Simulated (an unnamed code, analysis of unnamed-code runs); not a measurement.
# The vacancy V_Al in AlAs (F-43m) at charge 0, part 3 of 3

How does the lattice of AlAs (F-43m) respond to V_Al at charge 0, and which states lie at the filling edge? The model is a cell of 64 host atoms with 1 Al taken out.

unnamed code; plane-wave PAW DFT, PBE; relaxation and single points of a defect supercell.

So far. Step 3 (Single point on the relaxed structure): Under PBE at the first k-point of a 2×2×2 shifted mesh, the highest filled state is spin up, spread over 15 of 63 atoms, and the lowest empty one, 0.06 eV above it, is spin down, spread over 4 of 63 atoms.

### 4. One more run at this charge

Level of this step: plane-wave PAW DFT, PBE; relaxation of a defect supercell at fixed charge, one choice changed (unnamed code).

The first relaxation is repeated from another random start, with a change in its input.

File q0_M3.try0/input.yaml:

```yaml
crystal:
  lattice:
    - [11.45576723, 0.0, 0.0]
    - [0.0, 0.0, -11.45576723]
    - [0.0, 11.45576723, 0.0]
  atoms:
    - { symbol: Al, position: [0.0, 0.0, 0.0] }
    - { symbol: Al, position: [0.0, 0.25, 0.25] }
[... 5 atom lines left out ...]
    - { symbol: As, position: [0.375, 0.375, 0.375] }
[... 3 atom lines left out ...]
    - { symbol: Al, position: [0.25, 0.25, 0.5] }
[... 6 atom lines left out ...]
    - { symbol: Al, position: [0.25, 0.5, 0.25] }
[... 11 atom lines left out ...]
    - { symbol: As, position: [0.375, 0.625, 0.625] }
[... 2 atom lines left out ...]
    - { symbol: Al, position: [0.5, 0.25, 0.25] }
[... 7 atom lines left out ...]
    - { symbol: Al, position: [0.5, 0.25, 0.75] }
[... 1 atom line left out ...]
    - { symbol: Al, position: [0.75, 0.25, 0.5] }
[... 1 atom line left out ...]
    - { symbol: As, position: [0.625, 0.375, 0.625] }
[... 6 atom lines left out ...]
    - { symbol: As, position: [0.625, 0.625, 0.375] }
[... 3 atom lines left out ...]
    - { symbol: Al, position: [0.5, 0.75, 0.75] }
    - { symbol: Al, position: [0.75, 0.5, 0.75] }
    - { symbol: Al, position: [0.75, 0.75, 0.5] }
[... 3 atom lines left out ...]
    - { symbol: As, position: [0.875, 0.875, 0.875] }
  host:
    repeats: [2, 2, 2]
    atoms:
      - { symbol: Al, position: [0.0, 0.0, 0.0] }
      - { symbol: Al, position: [0.0, 0.5, 0.5] }
      # ... 6 more atoms of the perfect host
basis:
  ecutwfc: 420
  xc_grid: 2
hamiltonian:
  xc: pbe
kpoints:
  mp_grid: { grid: [1, 1, 1] }
magnetization:
  spin_polarized: true
  initial_magnetization: 3
  spin_locking: { lock_magnetization: hard }
scf:
  occupations: { method: fermi_dirac, width: 0.01 }
  max_iter: 60
output:
  forces: true
  charged_corrections:
    epsilon: 9.5
    static_epsilon: 11.56
    defect_position: [0.5, 0.5, 0.5]
relax:
  f_tol: 0.01
  max_steps: 40
  random_displacement: { amplitude: 0.2, seed: 4279 }
```

On the command line:

```sh
dft run input.yaml --threads 4 --pin off --max-ram 14131MiB --backend cpu --events-out ev --progress --plain --runs-dir out
```

Numbers of over 12 decimals in the logs are rounded to 6 here.

The program printed:

```text
[...]
Crystal: 63 atoms, lattice volume = 1503.393 Å³
Basis set: ecut = 420 eV, 29423 PW (Γ), exchange–correlation on 160×160×160 points (8 copies of the dense FFT grid, shifted against one another)
Bands: 351, of which v1, the nominal top of the filled ones, is band 287 counted from 1 (286 counted from 0)
Symmetry: 1 space group operations
k-points: 1
[...]
Starting moments: Σ|m| = 3 μB on 63 of 63 sites
[...]
SCF iter   1: F=—  HF=-172078.879166 eV  |F-HF|=—  |Δ(HF+E_count)|=         —  Δρ=2.01e-2 (↑2.01e-2 ↓1.92e-2)  dr2=3.31e1  dr2_m=2.16e-1  M=3.000 μB ∫|m|=3.023 μB  β_m=0.30  ethr=3.10e-3  ⟨swp⟩=6.0  Hψ=2688  notcnv=0  defer=54
[...]
SCF iter  10: F=-172071.170131 eV  HF=-172071.170130 eV  |F-HF|=1.24e-6  |Δ(HF+E_count)|=   4.72e-6  Δρ=3.81e-6 (↑3.57e-6 ↓3.81e-6)  dr2=1.13e-6  dr2_m=7.38e-9  M=3.000 μB ∫|m|=3.188 μB  ethr=4.36e-10  ⟨swp⟩=3.5  Hψ=1857  notcnv=0
SCF 1 converged in 10 iterations: F = -172071.170131 eV  dr2 = 1.13e-6
[...]
relax step   1: F+E_penalty+E_count = -172071.17013146 eV  Δ(F+E_penalty+E_count) = +0.000e0 eV  max|allowed force component| = 3.862e0 eV/Å  Δτ_max = 0.0000 Å  (10 SCF iters, dr2 threshold 2.50e-6 eV, accepted)
[...]
relax step   2: F+E_penalty+E_count = -172081.12019422 eV  Δ(F+E_penalty+E_count) = -9.950e0 eV  max|allowed force component| = 1.348e0 eV/Å  Δτ_max = 0.1947 Å  (7 SCF iters, dr2 threshold 1.00e-4 eV, accepted)
[...]
relax step   5: F+E_penalty+E_count = -172082.72117621 eV  Δ(F+E_penalty+E_count) = -2.817e-3 eV  max|allowed force component| = 6.773e-3 eV/Å  Δτ_max = 0.0219 Å  (7 SCF iters, dr2 threshold 1.46e-7 eV, accepted)
[...]
relax step   6: F+E_penalty+E_count = -172082.72117621 eV  Δ(F+E_penalty+E_count) = -3.434e-9 eV  max|allowed force component| = 6.773e-3 eV/Å  Δτ_max = 0.0000 Å  (2 SCF iters, accepted)
NSCF: frozen V_eff on 1 k-points
[...]
SCF converged after 2 iterations
Magnetization: 3.0000 μB (288.0000 up, 285.0000 down)
Absolute magnetization: 3.1780 μB (∫|ρ↑−ρ↓|, with the PAW one-centre terms)
[...]
Per-site moments (μB) at R_I (Å): [(0.000679775, 1.022600), (-0.000266167, 1.021390), (-0.000265043, 1.021342), [... 60 left out ...]
Free energy (F): -172082.721176 eV
[...]
Internal energy: -172082.721176 eV  (E = F + TS)
E sigma→0 (E₀):  -172082.721176 eV
Fermi energy:    6.182005 (↑ 6.706508, ↓ 6.052090) eV
[...]
--- Forces (eV/Å), atoms counted from 1 ---
  atom   1  Al    -0.00021194     0.00007624    -0.00016550
  atom   2  Al     0.00000022     0.00000177    -0.00008637
  [... 5 atoms left out ...]
  atom   8  As    -0.00318501    -0.00300609     0.00331673
  [... 3 atoms left out ...]
  atom  12  Al    -0.00011984     0.00347256     0.00037632
  [... 6 atoms left out ...]
  atom  19  Al    -0.00049194    -0.00050355    -0.00385066
  [... 7 atoms left out ...]
  atom  27  Al    -0.00013162    -0.00033487     0.00463730
  atom  28  Al    -0.00094973    -0.00488630    -0.00090647
  [... 2 atoms left out ...]
  atom  31  As    -0.00385138     0.00340074    -0.00304377
  [... 12 atoms left out ...]
  atom  44  Al     0.00080082    -0.00314299     0.00047082
  [... 1 atom left out ...]
  atom  46  As     0.00202905     0.00244335     0.00221421
  [... 3 atoms left out ...]
  atom  50  Al    -0.00586046    -0.00179631    -0.00135429
  [... 2 atoms left out ...]
  atom  53  As     0.00390474    -0.00346734    -0.00438872
[...]
max |Σ_I F_I| component: 5.38e-6 eV/Å
--- Band table (eV) ---
[...]
--- Relaxed structure (6 steps of the walk, 6 accepted, 0 SCFs on fresh bases) ---
  F+E_penalty+E_count = -172082.72117621 eV   max|allowed force component| = 6.773e-3 eV/Å
  atoms:
    - { symbol: Al, position: [-0.000268, -0.001007, -0.000198] }
    - { symbol: Al, position: [-0.000424, 0.249200, 0.249992] }
[...]
- { symbol: As, position: [0.375392, 0.374634, 0.375449] }
[...]
- { symbol: Al, position: [0.251172, 0.250444, 0.499781] }
[...]
- { symbol: Al, position: [0.251201, 0.498961, 0.251248] }
[...]
- { symbol: Al, position: [0.251155, 0.499055, 0.748360] }
    - { symbol: Al, position: [0.251207, 0.747530, 0.499869] }
[...]
- { symbol: As, position: [0.375422, 0.623275, 0.624107] }
    [... 12 atoms left out ...]
    - { symbol: Al, position: [0.748309, 0.250420, 0.499813] }
    [... 1 atom left out ...]
    - { symbol: As, position: [0.624160, 0.374561, 0.624228] }
    [... 3 atoms left out ...]
    - { symbol: Al, position: [0.499827, 0.747502, 0.251322] }
    [... 2 atoms left out ...]
    - { symbol: As, position: [0.623932, 0.623175, 0.375593] }
    [... 10 atoms left out ...]
```

Run time: 2.2 min. Hardware: 4 threads of Arm Neoverse V1, shared host; peak memory 2.8 GiB.

The change under test: another random start. Keys that steer the run, such as step limits, occupations and the start, can differ too, as the input shows.

The steps of the relaxation:

| step | energy less that of the first step (eV) | largest force component (eV/Å) |
| --- | --- | --- |
| 1 | 0.0000 | 3.8624 |
| 2 | -9.9501 | 1.3482 |
| 3 | -11.4906 | 0.1498 |
| 4 | -11.5482 | 0.0483 |
| 5 | -11.5510 | 0.0068 |
| 6 | -11.5510 | 0.0068 |

The atoms that moved most (Å, from the sites as typed, ahead of the random displacement, the mean shift of all atoms taken out):

```
atom      dx      dy      dz  length
Al50   0.001   0.017   0.017   0.024
Al51  -0.017   0.017  -0.001   0.024
Al59  -0.017  -0.001   0.017   0.024
Al57  -0.001  -0.017   0.017   0.024
Al28   0.017   0.001   0.017   0.024
Al19   0.017   0.017   0.000   0.024
Al12   0.016   0.000  -0.017   0.023
Al27   0.016  -0.017  -0.001   0.023
```

With the change (another random start) the relaxation ends 0.000 eV above the first, level with it.

### 5. Summary of results

* charge: 0
* total moment: 3.00 μB, locked in the input
* energy gained in the first finished relaxation of this state as set up: 0.79 eV, from the randomly displaced start
* largest displacement from the ideal sites: 0.02 Å
* atoms nearest to the centre: As 2.46, As 2.46, As 2.47, As 2.47, Al 4.02, Al 4.02, Al 4.02, Al 4.02, Al 4.02, Al 4.03, Al 4.03, Al 4.03, Al 4.03, Al 4.03 Å
* highest filled state at the first k-point: spin up, spread over 15 of 63 atoms
* lowest empty state at the first k-point: 0.06 eV above it, spin down, spread over 4 of 63 atoms
* largest contact hyperfine coupling: 83 MHz (75As, As53)

At charge 0 the cell relaxes by 0.79 eV from its start (a figure that depends in part on that start) in its first finished relaxation; after the last one (PBE) atoms stand up to 0.02 Å from the ideal sites; at the first k-point the highest filled state is spread over 15 of 63 atoms and the lowest empty one lies 0.06 eV above it. place-levels (PBE) holds charge 0 at 3 μB, and puts (0/−1) at 0.26 eV above the valence top, with a gap of 1.50 eV. The energy fell by 0.790 eV from the randomly displaced start; against the sites as typed, Al50 ends farthest off, by 0.02 Å, once the mean shift is taken out. With the change (another random start) the relaxation ends 0.000 eV above the first, level with it. Keep in mind: PBE makes the gap too small and tends to spread out bound carriers.

[Logs are printed without paths, hosts, clocks, repeated set-up lines and the standing remarks that a program may print on its own settings, such as how far it seeks lower states.]

[Hosts, paths, dates, database ids (printed as entryN), source tags and the programs' standing remarks are cut or masked in the printed files.]

[A defect's name tells the site on which it was built; relaxed atoms can leave that site.]

[For some hosts the program warned that the k-mesh of the response run may be too coarse for force constants and the static dielectric constant; such warnings are not shown here.]
